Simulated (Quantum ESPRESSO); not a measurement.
# Constrained canting in MnAu, part 2 of 2

Aim: the energy of MnAu as two sets of moments turn from parallel to opposed.

Quantum ESPRESSO 7.5; PBE; plane waves with GBRV 1.5 PBE potentials, no spin-orbit coupling.

So far, absolute magnetization (μB): step 2 (the collinear order that defines the sublattices) 8.31; step 3 (ferromagnetic, Kohn–Sham states 39, start moments [3.5, 3.5 …) 8.47.

## 4. Angle 0°, no penalty

The two sets tilt by half the angle to either side of z. A collinear state is stationary and needs no penalty.

The input, pw.in:

```
&CONTROL
  calculation = 'scf'
  prefix = 'pwscf'
  outdir = './tmp'
  pseudo_dir = './pseudo'
  disk_io = 'nowf'
/
&SYSTEM
  ibrav = 0
  celldm(1) = 8
  nat = 4
  ntyp = 2
  ecutwfc = 34
  ecutrho = 238
  nbnd = 70
  occupations = 'smearing'
  smearing = 'fd'
  degauss = 0.00734986
  noncolin = .true.
  starting_magnetization(1) = 0.2607
  angle1(1) = 0
  angle2(1) = 0
  starting_magnetization(2) = 0
/
&ELECTRONS
  conv_thr = 4d-08
  electron_maxstep = 150
  mixing_beta = 0.1
/
ATOMIC_SPECIES
Mn     54.9380 mn_pbe_v1.5.uspp.F.UPF
Au    196.9666 au_pbe_v1.uspp.F.UPF
CELL_PARAMETERS alat
   1.5154460565895    0.0000000000000    0.0000000000000
   0.7577230282948    0.7577230282948    0.0000000000000
   0.7577230282948    0.0000000000000    0.7577230282948
ATOMIC_POSITIONS crystal
Mn      0.7500000000    0.5000000000    0.5000000000
Mn      0.2500000000    0.5000000000    0.5000000000
Au      0.0000000000    0.0000000000    0.0000000000
Au      0.5000000000    0.0000000000    0.0000000000
K_POINTS automatic
3 6 6 0 0 0
```

The run is started by

```sh
> OMP_NUM_THREADS=1 mpirun -n 4 pw.x -nk 4 -in pw.in > pw.out
```

The program printed:

```text
[banner, memory and clock lines left out]
Program PWSCF v.7.5 starts

     Fixed quantization axis for GGA:     0.000000    0.000000    1.000000
     Found identity + ( -0.5000  0.0000  0.0000) symmetry
     This is a supercell, fractional translations are disabled
     Message from routine setup:
     using ibrav=0 with symmetry is DISCOURAGED, use correct ibrav instead

     bravais-lattice index     =            0
     lattice parameter (alat)  =       8.0000  a.u.
     unit-cell volume          =     445.4833 (a.u.)^3
     number of atoms/cell      =            4
     number of atomic types    =            2
     number of electrons       =        52.00
     number of Kohn-Sham states=           70
     kinetic-energy cutoff     =      34.0000  Ry
     charge density cutoff     =     238.0000  Ry
     scf convergence threshold =      4.0E-08
     mixing beta               =       0.1000
     number of iterations used =            8  plain     mixing
     Exchange-correlation= SLA  PW   PBE  PBE
                           (   1   4   3   4   0   0   0)
     Noncollinear calculation without spin-orbit

     [... lines left out ...]
     PseudoPot. # 1 for Mn read from file:
     mn_pbe_v1.5.uspp.F.UPF
     Pseudo is Ultrasoft + core correction, Zval = 15.0

     PseudoPot. # 2 for Au read from file:
     au_pbe_v1.uspp.F.UPF
     Pseudo is Ultrasoft + core correction, Zval = 11.0

     atomic species   valence    mass     pseudopotential
     Mn               15.00    54.93800     Mn( 1.00)
     Au               11.00   196.96660     Au( 1.00)

     16 Sym. Ops., with inversion, found

   Cartesian axes

     site n.     atom                  positions (alat units)
         1        Mn     tau(   1) = (   1.8943076   0.3788615   0.3788615  )
         2        Mn     tau(   2) = (   1.1365845   0.3788615   0.3788615  )
         3        Au     tau(   3) = (   0.0000000   0.0000000   0.0000000  )
         4        Au     tau(   4) = (   0.7577230   0.0000000   0.0000000  )

     number of k points=    20  Fermi-Dirac smearing, width (Ry)=  0.0073

     Dense  grid:    27581 G-vectors     FFT dimensions: (  60,  45,  45)

     Smooth grid:    11935 G-vectors     FFT dimensions: (  45,  32,  32)

     Check: negative core charge=   -0.000020
     Generating pointlists ...
     new r_m :   0.2707 (alat units)  2.1655 (a.u.) for type    1
     new r_m :   0.2707 (alat units)  2.1655 (a.u.) for type    2

     Initial potential from superposition of free atoms

     starting charge      50.9996, renormalised to      52.0000

     atom number    1 relative position :    1.8943   0.3789   0.3789
     charge :    13.736812  (integrated on a sphere of radius 0.271)
     magnetization :          0.000000    0.000000    3.508921
     magnetization/charge:    0.000000    0.000000    0.255439
     polar coord.: r, theta, phi [deg] :     3.508921    0.000000  360.000000

     atom number    2 relative position :    1.1366   0.3789   0.3789
     charge :    13.736812  (integrated on a sphere of radius 0.271)
     magnetization :          0.000000    0.000000    3.508921
     magnetization/charge:    0.000000    0.000000    0.255439
     polar coord.: r, theta, phi [deg] :     3.508921    0.000000  360.000000

     atom number    3 relative position :    0.0000   0.0000   0.0000
     charge :     9.478684  (integrated on a sphere of radius 0.271)
     magnetization :          0.000000    0.000000    0.062616
     magnetization/charge:    0.000000    0.000000    0.006606
     polar coord.: r, theta, phi [deg] :     0.062616    0.000000  360.000000

     atom number    4 relative position :    0.7577   0.0000   0.0000
     charge :     9.478684  (integrated on a sphere of radius 0.271)
     magnetization :          0.000000    0.000000    0.062616
     magnetization/charge:    0.000000    0.000000    0.006606
     polar coord.: r, theta, phi [deg] :     0.062616    0.000000  360.000000

     Starting wfcs are   88 randomized atomic wfcs

     Self-consistent Calculation

     iteration #  1     ecut=    34.00 Ry     beta= 0.10
     Davidson diagonalization with overlap
     ethr =  1.00E-02,  avg # of iterations =  2.4

     total energy              =    -652.50057501 Ry
     estimated scf accuracy    <       1.10675449 Ry

     total magnetization       =     0.00     0.00     7.78 Bohr mag/cell
     absolute magnetization    =     7.86 Bohr mag/cell

     [... further iterations left out ...]

     iteration # 21     ecut=    34.00 Ry     beta= 0.10
     Davidson diagonalization with overlap
     ethr =  1.90E-09,  avg # of iterations =  2.3

     atom number    1 relative position :    1.8943   0.3789   0.3789
     charge :    13.596378  (integrated on a sphere of radius 0.271)
     magnetization :          0.000000   -0.000000    3.907375
     magnetization/charge:    0.000000   -0.000000    0.287384
     polar coord.: r, theta, phi [deg] :     3.907375    0.000000  360.000000

     atom number    2 relative position :    1.1366   0.3789   0.3789
     charge :    13.596378  (integrated on a sphere of radius 0.271)
     magnetization :          0.000000   -0.000000    3.907375
     magnetization/charge:    0.000000   -0.000000    0.287384
     polar coord.: r, theta, phi [deg] :     3.907375    0.000000  360.000000

     atom number    3 relative position :    0.0000   0.0000   0.0000
     charge :     9.119754  (integrated on a sphere of radius 0.271)
     magnetization :          0.000000    0.000000    0.088460
     magnetization/charge:    0.000000    0.000000    0.009700
     polar coord.: r, theta, phi [deg] :     0.088460    0.000000  360.000000

     atom number    4 relative position :    0.7577   0.0000   0.0000
     charge :     9.119718  (integrated on a sphere of radius 0.271)
     magnetization :         -0.000000   -0.000000    0.088466
     magnetization/charge:   -0.000000   -0.000000    0.009701
     polar coord.: r, theta, phi [deg] :     0.088466    0.000000  360.000000

     End of self-consistent calculation

     [... lines left out ...]
     the Fermi energy is    14.8651 ev

!    total energy              =    -652.39600084 Ry
     estimated scf accuracy    <       0.00000003 Ry
     smearing contrib. (-TS)   =      -0.00774839 Ry
     internal energy E=F+TS    =    -652.38825246 Ry

     The total energy is F=E-TS. E is the sum of the following terms:
     one-electron contribution =    -205.98624057 Ry
     hartree contribution      =     142.61156451 Ry
     xc contribution           =    -177.80006185 Ry
     ewald contribution        =    -411.21351455 Ry

     total magnetization       =     0.00     0.00     8.18 Bohr mag/cell
     absolute magnetization    =     8.47 Bohr mag/cell

     convergence has been achieved in  21 iterations
```

The job ended after 61 s (4 MPI ranks of Arm Neoverse V1, shared host; peak memory 0.66 GiB).

Spin moment in the atom's sphere by atom:

| atom | x (μB) | y (μB) | z (μB) | size |
| --- | --- | --- | --- | --- |
| Mn1 | 0.00 | 0.00 | 3.91 | 3.91 |
| Mn2 | 0.00 | 0.00 | 3.91 | 3.91 |
| Au3 | 0.00 | 0.00 | 0.09 | 0.09 |
| Au4 | 0.00 | 0.00 | 0.09 | 0.09 |

Numbers from this step:

```yaml
smearing_term_ts: 0.1054 eV
magnetization: 0, 0, 8.175 μB
absolute_magnetization: 8.465 μB
final_state: ferromagnetic
```

## 5. Angle 60°, lambda 0.5 Ry

A penalty pulls the polar angle of each moment to the typed one; its size and its azimuth are free.

pw.in: that of step 4 with these lines changed.

```diff
@@ -11,3 +11,3 @@
   nat = 4
-  ntyp = 2
+  ntyp = 3
   ecutwfc = 34
@@ -20,5 +20,12 @@
   starting_magnetization(1) = 0.2607
-  angle1(1) = 0
+  angle1(1) = 30
   angle2(1) = 0
-  starting_magnetization(2) = 0
+  starting_magnetization(2) = 0.2607
+  angle1(2) = 30
+  angle2(2) = 180
+  starting_magnetization(3) = 0.0073
+  angle1(3) = 0
+  angle2(3) = 0
+  constrained_magnetization = 'atomic direction'
+  lambda = 0.5
 /
@@ -30,3 +37,4 @@
 ATOMIC_SPECIES
-Mn     54.9380 mn_pbe_v1.5.uspp.F.UPF
+Mn1    54.9380 mn_pbe_v1.5.uspp.F.UPF
+Mn2    54.9380 mn_pbe_v1.5.uspp.F.UPF
 Au    196.9666 au_pbe_v1.uspp.F.UPF
@@ -37,4 +45,4 @@
 ATOMIC_POSITIONS crystal
-Mn      0.7500000000    0.5000000000    0.5000000000
-Mn      0.2500000000    0.5000000000    0.5000000000
+Mn1     0.7500000000    0.5000000000    0.5000000000
+Mn2     0.2500000000    0.5000000000    0.5000000000
 Au      0.0000000000    0.0000000000    0.0000000000
```

The program printed:

```text
     [... lines left out ...]
Program PWSCF v.7.5 starts
     [... lines left out ...]
     number of atoms/cell      =            4
     [... lines left out ...]
     number of electrons       =        52.00
     number of Kohn-Sham states=           70
     kinetic-energy cutoff     =      34.0000  Ry
     charge density cutoff     =     238.0000  Ry
     scf convergence threshold =      4.0E-08
     [... lines left out ...]
     Noncollinear calculation without spin-orbit
     [... lines left out ...]
      4 Sym. Ops., with inversion, found ( 2 have fractional translation)
     [... lines left out ...]
     number of k points=    40  Fermi-Dirac smearing, width (Ry)=  0.0073
     [... lines left out ...]
     iteration # 21     ecut=    34.00 Ry     beta= 0.10
     [... lines left out ...]
     constraint energy (Ry) =      0.00018104
     atom number    1 relative position :    1.8943   0.3789   0.3789
     [... lines left out ...]
     magnetization :          2.051759   -0.000000    3.347163
     [... lines left out ...]
     atom number    2 relative position :    1.1366   0.3789   0.3789
     [... lines left out ...]
     magnetization :         -2.051759    0.000000    3.347163
     [... lines left out ...]
     atom number    3 relative position :    0.0000   0.0000   0.0000
     [... lines left out ...]
     magnetization :          0.000002   -0.000000    0.082765
     [... lines left out ...]
     atom number    4 relative position :    0.7577   0.0000   0.0000
     [... lines left out ...]
     magnetization :          0.000002   -0.000000    0.082765
     [... lines left out ...]
     the Fermi energy is    14.8945 ev
!    total energy              =    -652.40020241 Ry
     estimated scf accuracy    <          3.5E-10 Ry
     smearing contrib. (-TS)   =      -0.00732334 Ry
     [... lines left out ...]
     total magnetization       =     0.00     0.00     7.05 Bohr mag/cell
     absolute magnetization    =     8.49 Bohr mag/cell
     [... lines left out ...]
     convergence has been achieved in  21 iterations
```

Elapsed: 2.2 min, on 4 MPI ranks; peak memory 0.74 GiB.

Spin moment in the atom's sphere by atom:

| atom | x (μB) | y (μB) | z (μB) | size |
| --- | --- | --- | --- | --- |
| Mn1 | 2.05 | 0.00 | 3.35 | 3.93 |
| Mn2 | -2.05 | 0.00 | 3.35 | 3.93 |
| Au3 | 0.00 | 0.00 | 0.08 | 0.08 |
| Au4 | 0.00 | 0.00 | 0.08 | 0.08 |

Numbers from this step:

| Item | Value |
| --- | --- |
| smearing term TS | 0.09964 eV |
| magnetization | 0, 0, 7.051 μB |
| absolute magnetization | 8.487 μB |
| penalty energy | 2.463 meV |
| final state | non-collinear |

## 6. Angle 120°, lambda 0.5 Ry

pw.in: that of step 5 with these lines changed.

```diff
@@ -20,8 +20,8 @@
   starting_magnetization(1) = 0.2607
-  angle1(1) = 30
+  angle1(1) = 60
   angle2(1) = 0
   starting_magnetization(2) = 0.2607
-  angle1(2) = 30
+  angle1(2) = 60
   angle2(2) = 180
-  starting_magnetization(3) = 0.0073
+  starting_magnetization(3) = 0.0036
   angle1(3) = 0
```

The program printed:

```text
     [... lines left out ...]
Program PWSCF v.7.5 starts
     [... lines left out ...]
     number of atoms/cell      =            4
     [... lines left out ...]
     number of electrons       =        52.00
     number of Kohn-Sham states=           70
     kinetic-energy cutoff     =      34.0000  Ry
     charge density cutoff     =     238.0000  Ry
     scf convergence threshold =      4.0E-08
     [... lines left out ...]
     Noncollinear calculation without spin-orbit
     [... lines left out ...]
      4 Sym. Ops., with inversion, found ( 2 have fractional translation)
     [... lines left out ...]
     number of k points=    40  Fermi-Dirac smearing, width (Ry)=  0.0073
     [... lines left out ...]
     iteration # 16     ecut=    34.00 Ry     beta= 0.10
     [... lines left out ...]
     constraint energy (Ry) =      0.00005357
     atom number    1 relative position :    1.8943   0.3789   0.3789
     [... lines left out ...]
     magnetization :          3.409694    0.000000    1.930442
     [... lines left out ...]
     atom number    2 relative position :    1.1366   0.3789   0.3789
     [... lines left out ...]
     magnetization :         -3.409694   -0.000000    1.930442
     [... lines left out ...]
     atom number    3 relative position :    0.0000   0.0000   0.0000
     [... lines left out ...]
     magnetization :         -0.000000    0.000000    0.047005
     [... lines left out ...]
     atom number    4 relative position :    0.7577   0.0000   0.0000
     [... lines left out ...]
     magnetization :         -0.000000    0.000000    0.047005
     [... lines left out ...]
     the Fermi energy is    14.8920 ev
!    total energy              =    -652.40722759 Ry
     estimated scf accuracy    <       0.00000003 Ry
     smearing contrib. (-TS)   =      -0.00728318 Ry
     [... lines left out ...]
     total magnetization       =     0.00    -0.00     4.07 Bohr mag/cell
     absolute magnetization    =     8.40 Bohr mag/cell
     [... lines left out ...]
     convergence has been achieved in  16 iterations
```

The job ended after 93 s (4 MPI ranks; peak memory 0.61 GiB).

This step gave:

```
smearing term TS       : 0.09909 eV
magnetization          : 0, 0, 4.067 μB
absolute magnetization : 8.401 μB
penalty energy         : 0.7289 meV
final state            : non-collinear
largest moment         : 3.918 μB
```

## 7. Angle 180°, no penalty

pw.in: that of step 6 with these lines changed.

```diff
@@ -20,12 +20,8 @@
   starting_magnetization(1) = 0.2607
-  angle1(1) = 60
+  angle1(1) = 90
   angle2(1) = 0
   starting_magnetization(2) = 0.2607
-  angle1(2) = 60
+  angle1(2) = 90
   angle2(2) = 180
-  starting_magnetization(3) = 0.0036
-  angle1(3) = 0
-  angle2(3) = 0
-  constrained_magnetization = 'atomic direction'
-  lambda = 0.5
+  starting_magnetization(3) = 0
 /
```

The program printed:

```text
     [... lines left out ...]
Program PWSCF v.7.5 starts
     [... lines left out ...]
     number of atoms/cell      =            4
     [... lines left out ...]
     number of electrons       =        52.00
     number of Kohn-Sham states=           70
     kinetic-energy cutoff     =      34.0000  Ry
     charge density cutoff     =     238.0000  Ry
     scf convergence threshold =      4.0E-08
     [... lines left out ...]
     Noncollinear calculation without spin-orbit
     [... lines left out ...]
     16 Sym. Ops., with inversion, found ( 8 have fractional translation)
     [... lines left out ...]
     number of k points=    20  Fermi-Dirac smearing, width (Ry)=  0.0073
     [... lines left out ...]
     iteration # 18     ecut=    34.00 Ry     beta= 0.10
     [... lines left out ...]
     atom number    1 relative position :    1.8943   0.3789   0.3789
     [... lines left out ...]
     magnetization :          3.912336    0.000000    0.000000
     [... lines left out ...]
     atom number    2 relative position :    1.1366   0.3789   0.3789
     [... lines left out ...]
     magnetization :         -3.912336   -0.000000   -0.000000
     [... lines left out ...]
     atom number    3 relative position :    0.0000   0.0000   0.0000
     [... lines left out ...]
     magnetization :          0.000000    0.000000    0.000000
     [... lines left out ...]
     atom number    4 relative position :    0.7577   0.0000   0.0000
     [... lines left out ...]
     magnetization :          0.000000    0.000000    0.000000
     [... lines left out ...]
     the Fermi energy is    14.8756 ev
!    total energy              =    -652.41091226 Ry
     estimated scf accuracy    <          6.8E-09 Ry
     smearing contrib. (-TS)   =      -0.00697480 Ry
     [... lines left out ...]
     total magnetization       =     0.00    -0.00    -0.00 Bohr mag/cell
     absolute magnetization    =     8.31 Bohr mag/cell
     convergence has been achieved in  18 iterations
```

Run time: 55 s. Hardware: 4 MPI ranks; peak memory 0.55 GiB.

Read from the output:

```yaml
smearing_term_ts: 0.09490 eV
magnetization: 0, 0, 0 μB
absolute_magnetization: 8.306 μB
final_state: antiferromagnetic
largest_moment: 3.912 μB
```

## 8. A faulty input

One input was spoiled on purpose, to see how the program answers.

The input, pw.in:

```
&CONTROL
  calculation = 'scf'
  prefix = 'pwscf'
  outdir = './tmp'
  pseudo_dir = './pseudo'
  disk_io = 'nowf'
/
&SYSTEM
  ibrav = 0
  nat = 4
  ntyp = 3
  ecutwfc = 34
  ecutrho = 238
  nbnd = 35
  occupations = 'smearing'
  smearing = 'fd'
  degauss = 0.00734986
  nspin = 2
  starting_magnetization(1) = 0.2333
  starting_magnetization(2) = -0.2333
  starting_magnetization(3) = 0
/
&ELECTRONS
  conv_thr = 4d-08
  electron_maxstep = 75
  mixing_beta = 0.1
/
ATOMIC_SPECIES
Mn1    54.9380 missing.upf
Mn2    54.9380 mn_pbe_v1.5.uspp.F.UPF
Au    196.9666 au_pbe_v1.uspp.F.UPF
CELL_PARAMETERS angstrom
   6.4155161400    0.0000000000    0.0000000000
   3.2077580700    3.2077580700    0.0000000000
   3.2077580700    0.0000000000    3.2077580700
ATOMIC_POSITIONS crystal
Mn1     0.7500000000    0.5000000000    0.5000000000
Mn2     0.2500000000    0.5000000000    0.5000000000
Au      0.0000000000    0.0000000000    0.0000000000
Au      0.5000000000    0.0000000000    0.0000000000
K_POINTS automatic
3 6 6 0 0 0
```

The program printed:

```text
     [... lines left out ...]
Program PWSCF v.7.5 starts
     Error in routine readpp (1):
     file ./pseudo/missing.upf not found
 %%%%%%%%%%%%%%%%%%%%%%%%%%%%%%%%%%%%%%%%%%%%%%%%%%%%%%%%%%%%%%%%%%%%%%%%%%%%%%
     stopping ...
```

Wall time 0.48 s (4 MPI ranks); peak memory 0.05 GiB.

The input was rejected at the start.

The program's message: “readpp (1): file ./pseudo/missing.upf not found”

The fault put into the input: a potential file that isn't there.

## 9. The angles together

Canting:

| lambda (Ry) | typed angle (degrees) | final angle (degrees) | energy less that at the first angle (meV a seeded atom) | penalty energy, not in the total (meV a cell) | largest site moment (μB) | CPU time (s) |
| --- | --- | --- | --- | --- | --- | --- |
| - | 0 | 0 | 0 | 0 | 3.907 | 243.2 |
| 0.5 | 60 | 63.02 | -28.58 | 2.463 | 3.926 | 523.6 |
| 0.5 | 120 | 121 | -76.37 | 0.7289 | 3.918 | 371.6 |
| - | 180 | 180 | -101.4 | 0 | 3.912 | 219.5 |

A fit to E = E0 − A cos θ − B cos² θ gives A = -50.5 meV and B = -0.347 meV a seeded atom.

## 10. What came out

```yaml
angle_of_lowest_energy: 180°
range_of_the_energy: 101 meV a seeded atom
range_of_the_largest_moment: 3.91 to 3.93 μB
bilinear_coefficient_a: -50.5 meV
biquadratic_coefficient_b: -0.347 meV
```

What this shows: The penalty holds the angles within 3.0° of the typed ones. A is negative, so opposed sublattices are favoured; B is 0.0069 of it in size, but four points for three parameters hardly fix B. The largest moment changes by 0.47 % over the angles. This holds for the two sublattices of this cell; other orders were not tried. Without spin–orbit coupling only the angle between the moments matters. The mesh is coarse, so differences of some ten meV can be noise where moments are itinerant. This program evaluates a GGA otherwise when all starting moments share an axis than when they do not, so collinear and canted runs are not quite comparable. Energies are free energies at an electronic temperature of 1160 K, which lowers moments and differences where the moments are itinerant. The cutoff lies under the 40 Ry that these files are usually run at.

[Logs and program files are shortened in this print: banners, set-up blocks, solver, clock and traceback lines can be left out without a mark of their own.]

[Logs are printed without paths, hosts, clocks, repeated set-up lines and the standing remarks that a program may print on its own settings, such as how far it seeks lower states.]

[Hosts, paths, dates, database ids (printed as entryN), source tags and the programs' standing remarks are cut or masked in the printed files.]

[Where a cell is said to come from a database of computed structures, the database is the Materials Project.]
